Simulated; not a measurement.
# V_N (site 2) (0) in a 126-atom cell of Si3N4 (P6_3/m), part 2 of 2

Aim: the structure, spin and electronic states of V_N (site 2) in Si3N4 (P6_3/m) with charge 0. The model is a cell of 126 host atoms with 1 N taken out.

Plane-wave PAW DFT, PBEsol; relaxation and single points of a defect supercell.

So far: The structure; Relaxing the atoms, PBEsol.

## (3) Levels and charges at this geometry

Level of this step: plane-wave PAW DFT, PBEsol; single point of a neutral defect supercell on the structure relaxed with PBEsol; PAW set soft_1.

Defect states can disperse in a cell of this size, so the energy is taken again at a 2×2×2 shifted mesh, on the relaxed structure. This run also reports how far each state near the gap is spread, and the spin density at the nuclei.

The sampling is now a 2×2×2 shifted mesh.

q0_M1.point/input.yaml reads:

```yaml
crystal:
  checkpoint: "../q0_M1.relax.run"
  host: checkpoint
basis:
  ecutwfc: 420
  xc_grid: 2
hamiltonian:
  xc: pbesol
  pseudopotentials: { kind: paw, paw: { folder: soft_1 }, xc_functional: pbe }
kpoints:
  mp_grid: { grid: [2, 2, 2], shift: [0.5, 0.5, 0.5] }
magnetization:
  spin_polarized: true
  initial_magnetization: 1
  spin_locking: { lock_magnetization: hard }
scf:
  occupations: { method: fermi_dirac, width: 0.01 }
  max_iter: 100
output:
  forces: true
  eigenvalues: true
  charged_corrections:
    epsilon: [4.29, 4.29, 4.37]
    static_epsilon: [8.29, 8.29, 8.25]
    defect_position: [0.333333, 0.333333, 0.583333]
  eigenstates: { localisation: true }
  populations: true
  efg: {}
checkpoint:
  read: "../q0_M1.relax.run"
  write: "../q0_M1.point.run"
  compress: false
  write_wavefunctions: false
  write_every: 100000
```

Run with:

```
dft run input.yaml --threads 8 --pin off --max-ram 22609MiB --backend cpu --events-out ev --progress --plain --runs-dir out
```

Numbers of over 12 decimals in the logs are rounded to 6 here.

Output:

```text
[...]
crystal.checkpoint: the structure is that of <dir>, a `relax` run, at its step 13: its result, under pbesol at a charge of 0 e; 125 atoms read, 0 with a starting moment; crystal.structure_sha256 for this input is
[...]
Crystal: 125 atoms, lattice volume = 1318.628 Å³
Basis set: ecut = 420 eV, 25805 PW (Γ), exchange–correlation on 180×180×120 points (8 copies of the dense FFT grid, shifted against one another)
Bands: 411, of which v1, the nominal top of the filled ones, is band 286 counted from 1 (285 counted from 0)
Symmetry: 1 space group operations
[...]
k-points: 4 of 8 (time reversal used)
[...]
Starting moments: Σ|m| = 1 μB on 125 of 125 sites; this step starts from the density that it was given
[...]
SCF iter   5: F=-60580.514905 eV  HF=-60580.514905 eV  |F-HF|=3.62e-9  |Δ(HF+E_count)|=   2.57e-8  Δρ=2.39e-7 (↑2.39e-7 ↓2.34e-7)  dr2=4.01e-9  dr2_m=8.25e-11  M=1.000 μB ∫|m|=1.062 μB  ethr=5.86e-12  ⟨swp⟩=3.0  Hψ=7320  notcnv=0
SCF 1 converged in 5 iterations: F = -60580.514905 eV  dr2 = 4.01e-9
[...]
SCF converged after 5 iterations
Magnetization: 1.0000 μB (286.0000 up, 285.0000 down)
Absolute magnetization: 1.0655 μB (∫|ρ↑−ρ↓|, with the PAW one-centre terms)
[...]
Per-site moments (μB) at R_I (Å): [(0.000427973, 0.713270), (0.000252009, 0.714763), (3.9141634132737e-5, 0.716260), [... 122 left out ...]
Free energy (F): -60580.514905 eV
[...]
Internal energy: -60580.514905 eV  (E = F + TS)
E sigma→0 (E₀):  -60580.514905 eV
Fermi energy:    10.174347 (↑ 10.626945, ↓ 9.223603) eV
[...]
--- Forces (eV/Å), atoms counted from 1 ---
  atom   1  Si     0.00057595    -0.00158950     0.00092278
  atom   2  Si    -0.00090114    -0.00153454    -0.00006948
  [... 41 atoms left out ...]
  atom  44  Si    -0.00042310     0.00180667    -0.00019413
  [... 7 atoms left out ...]
  atom  52  Si    -0.00059300    -0.00903355    -0.00042531
  [... 3 atoms left out ...]
  atom  56  Si     0.00799866     0.00280005     0.00098751
  [... 9 atoms left out ...]
  atom  66  N      0.00109107     0.00180185    -0.00003627
  [... 6 atoms left out ...]
  atom  73  N     -0.00521790     0.00508709    -0.00039256
  [... 4 atoms left out ...]
  atom  78  N      0.00448154     0.00243714     0.00279753
  [... 3 atoms left out ...]
  atom  82  N      0.00099577    -0.00517446    -0.00216916
  [... 20 atoms left out ...]
  atom 103  N     -0.00098853     0.00084238    -0.00088264
  [... 11 atoms left out ...]
  atom 115  N     -0.00455462     0.00316800     0.00104493
  [... 4 atoms left out ...]
  atom 120  N      0.00216403     0.00272068    -0.00160823
  [... 5 atoms left out ...]
  max |Σ_I F_I| component: 6.84e-6 eV/Å
--- PAW observables at the nuclei: V_zz in 10²¹ V/m², potentials from the cell's mean, atoms counted from 1 ---
  [... 86 lines on atoms farther from the defect left out ...]
  atom  44  Si V_zz =    +1.848770   η = 0.1506   by run symmetry: allowed
            electrostatic potential = -1359.676273 V   contact ρ = 12824.322523 e/Å³   contact ρ_s (e/Å³): all electrons +4.176444, valence +4.230625
  [... 14 lines on atoms farther from the defect left out ...]
  atom  52  Si V_zz =    -1.404247   η = 0.3543   by run symmetry: allowed
[...]
atom  56  Si V_zz =    +1.102839   η = 0.2588   by run symmetry: allowed
[...]
atom  66  N  V_zz =    -5.058958   η = 0.2017   by run symmetry: allowed
[...]
atom  73  N  V_zz =    -5.177648   η = 0.3384   by run symmetry: allowed
[...]
atom  78  N  V_zz =    -4.908593   η = 0.2452   by run symmetry: allowed
[...]
atom  82  N  V_zz =    -5.068635   η = 0.1502   by run symmetry: allowed
[...]
atom 103  N  V_zz =    -3.591698   η = 0.1915   by run symmetry: allowed
[...]
atom 115  N  V_zz =    -5.177765   η = 0.3384   by run symmetry: allowed
[...]
atom 120  N  V_zz =    -4.908443   η = 0.2446   by run symmetry: allowed
[...]
--- Band table (eV; the first three rows and the last of 8) ---
[...]
[... further k-points left out ...]
--- Löwdin populations: 125 sites ---
  site symbol       q [e]    m [muB]
     0     Si      2.6442     0.0009
     1     Si      2.6446     0.0014
  [... 41 atoms left out ...]
    43     Si      2.9716     0.2645
  [... 7 atoms left out ...]
    51     Si      2.9807     0.2716
  [... 3 atoms left out ...]
    55     Si      3.0301     0.0642
  [... 9 atoms left out ...]
    65      N      5.8739     0.0126
  [... 6 atoms left out ...]
    72      N      5.8808     0.0081
  [... 4 atoms left out ...]
    77      N      5.8828     0.0137
  [... 3 atoms left out ...]
    81      N      5.8776     0.0446
  [... 20 atoms left out ...]
   102      N      5.9132    -0.0021
  [... 11 atoms left out ...]
   114      N      5.8808     0.0081
  [... 4 atoms left out ...]
   119      N      5.8828     0.0137
  [... 5 atoms left out ...]
  spilling = 0.014192 (of n_electrons = 571.000000)
```

Elapsed: 4.4 min, on 8 threads of Arm Neoverse V2, shared host; peak memory 16 GiB; 31 min of CPU time.

The column dr2 measures how far the density is from self-consistency, as an energy; F and HF (Harris–Foulkes) agree once it is small.

Under PBEsol at a 2×2×2 shifted mesh the largest force component on this structure is 0.01 eV/Å.

From eigenstates.tsv, first k-point; energies on the run's zero. The participation number counts the atoms that a state is spread over, of 125; bands count from 0.

```csv
spin,band,energy (eV),occupation,participation,largest share on,share
down,279,7.558,1.00,72.5,N63,0.03
down,280,7.573,1.00,63.9,N65,0.04
down,281,7.668,1.00,28.6,N24,0.10
down,282,7.718,1.00,29.8,N19,0.06
down,283,7.785,1.00,67.7,N61,0.04
down,284,7.827,1.00,51.5,N24,0.04
down,285,10.509,0.00,8.5,Si52,0.22
down,286,11.593,0.00,11.1,Si56,0.21
down,287,12.326,0.00,14.5,Si56,0.20
down,288,12.626,0.00,109.3,Si57,0.02
down,289,12.642,0.00,100.3,Si52,0.02
up,280,7.565,1.00,68.4,N64,0.03
up,281,7.661,1.00,25.9,N24,0.11
up,282,7.715,1.00,29.2,N62,0.06
up,283,7.777,1.00,71.5,N61,0.03
up,284,7.821,1.00,49.3,N24,0.04
up,285,9.846,1.00,8.5,Si52,0.21
up,286,11.409,0.00,10.2,Si56,0.22
up,287,12.152,0.00,13.3,Si56,0.20
up,288,12.602,0.00,103.2,Si52,0.03
up,289,12.625,0.00,111.6,Si1,0.02
up,290,12.671,0.00,108.8,Si53,0.02
```

Under PBEsol at the first k-point of a 2×2×2 shifted mesh, the highest filled state is spin up, spread over 8 of 125 atoms, and the lowest empty one, 0.66 eV above it, is spin down, spread over 9 of 125 atoms.

Valence electrons by atom (Löwdin), nearest atoms first, with the excess over far atoms of the same element, which can also hold differences between inequivalent host sites (the log counts sites from 0):

```csv
atom,distance from the centre (Å),electrons,excess
Si56,1.43,3.030,0.385
Si44,1.72,2.972,0.326
Si52,1.74,2.981,0.336
N66,2.70,5.874,-0.030
N82,2.72,5.878,-0.026
N115,2.74,5.881,-0.023
N73,2.74,5.881,-0.023
N120,2.81,5.883,-0.021
```

The largest moments in the atoms' spheres: Si44 0.06, N75 0.06, Si52 0.06, N82 0.03, N112 0.03, N70 0.03 μB.

Contact couplings A = (2/3) μ0 ge μB gN μN ρs / (2S h), for each element's most abundant magnetic isotope:

```csv
atom,isotope,distance from the centre (Å),contact spin density (e/Å³),A (MHz)
Si44,29Si,1.72,4.18,-550.0
Si52,29Si,1.74,3.63,-478.3
Si56,29Si,1.43,-0.412,54.3
N75,14N,2.93,0.499,23.9
N82,14N,2.72,0.318,15.2
Si47,29Si,4.36,0.0941,-12.4
Si88,29Si,4.35,0.0940,-12.4
N70,14N,2.91,0.250,12.0
N112,14N,2.90,0.250,12.0
Si60,29Si,4.29,0.0856,-11.3
```

From the caveats of place-levels on the PBEsol run of this state at a 2×2×2 shifted mesh, each cut to its opening words:

- charge 0 (1 μB): its displacements don't fall off away from the defect: farther atoms stand 0.019 Å off the host's places
- charge 0 (1 μB): flagged: stability check not made

## (4) Results

```
charge                                                                 : 0
total moment                                                           : 1.00 μB, locked in the input
energy gained in the first finished relaxation of this state as set up : 5.27 eV, from the randomly displaced start
largest displacement from the ideal sites                              : 0.31 Å
atoms nearest to the centre                                            : Si 1.43, Si 1.72, Si 1.74, N 2.70, N 2.72, N 2.74, N 2.74 Å
highest filled state at the first k-point                              : spin up, spread over 8 of 125 atoms
lowest empty state at the first k-point                                : 0.66 eV above it, spin down, spread over 9 of 125 atoms
largest contact hyperfine coupling                                     : -550 MHz (29Si, Si44)
```

At charge 0 the cell relaxes by 5.27 eV from its start (a figure that depends in part on that start) in its first finished relaxation; after the last one (PBEsol) atoms stand up to 0.31 Å from the ideal sites; at the first k-point the highest filled state is spread over 8 of 125 atoms and the lowest empty one lies 0.66 eV above it. place-levels (PBEsol) holds charge 0 at 1 μB, and puts (+1/0) at 1.99 eV above the valence top, with a gap of 4.19 eV. The energy fell by 5.269 eV from the randomly displaced start; against the sites as typed, Si56 ends farthest off, by 0.31 Å, once the mean shift is taken out. Keep in mind: the images are only 8.7 Å apart; PBEsol makes the gap too small and tends to spread out bound carriers.

[Logs are printed without paths, hosts, clocks, repeated set-up lines and the standing remarks that a program may print on its own settings, such as how far it seeks lower states.]

[Hosts, paths, dates, database ids (printed as entryN), source tags and the programs' standing remarks are cut or masked in the printed files.]

[A defect's name tells the site on which it was built; relaxed atoms can leave that site.]

[For some hosts the program warned that the k-mesh of the response run may be too coarse for force constants and the static dielectric constant; such warnings are not shown here.]
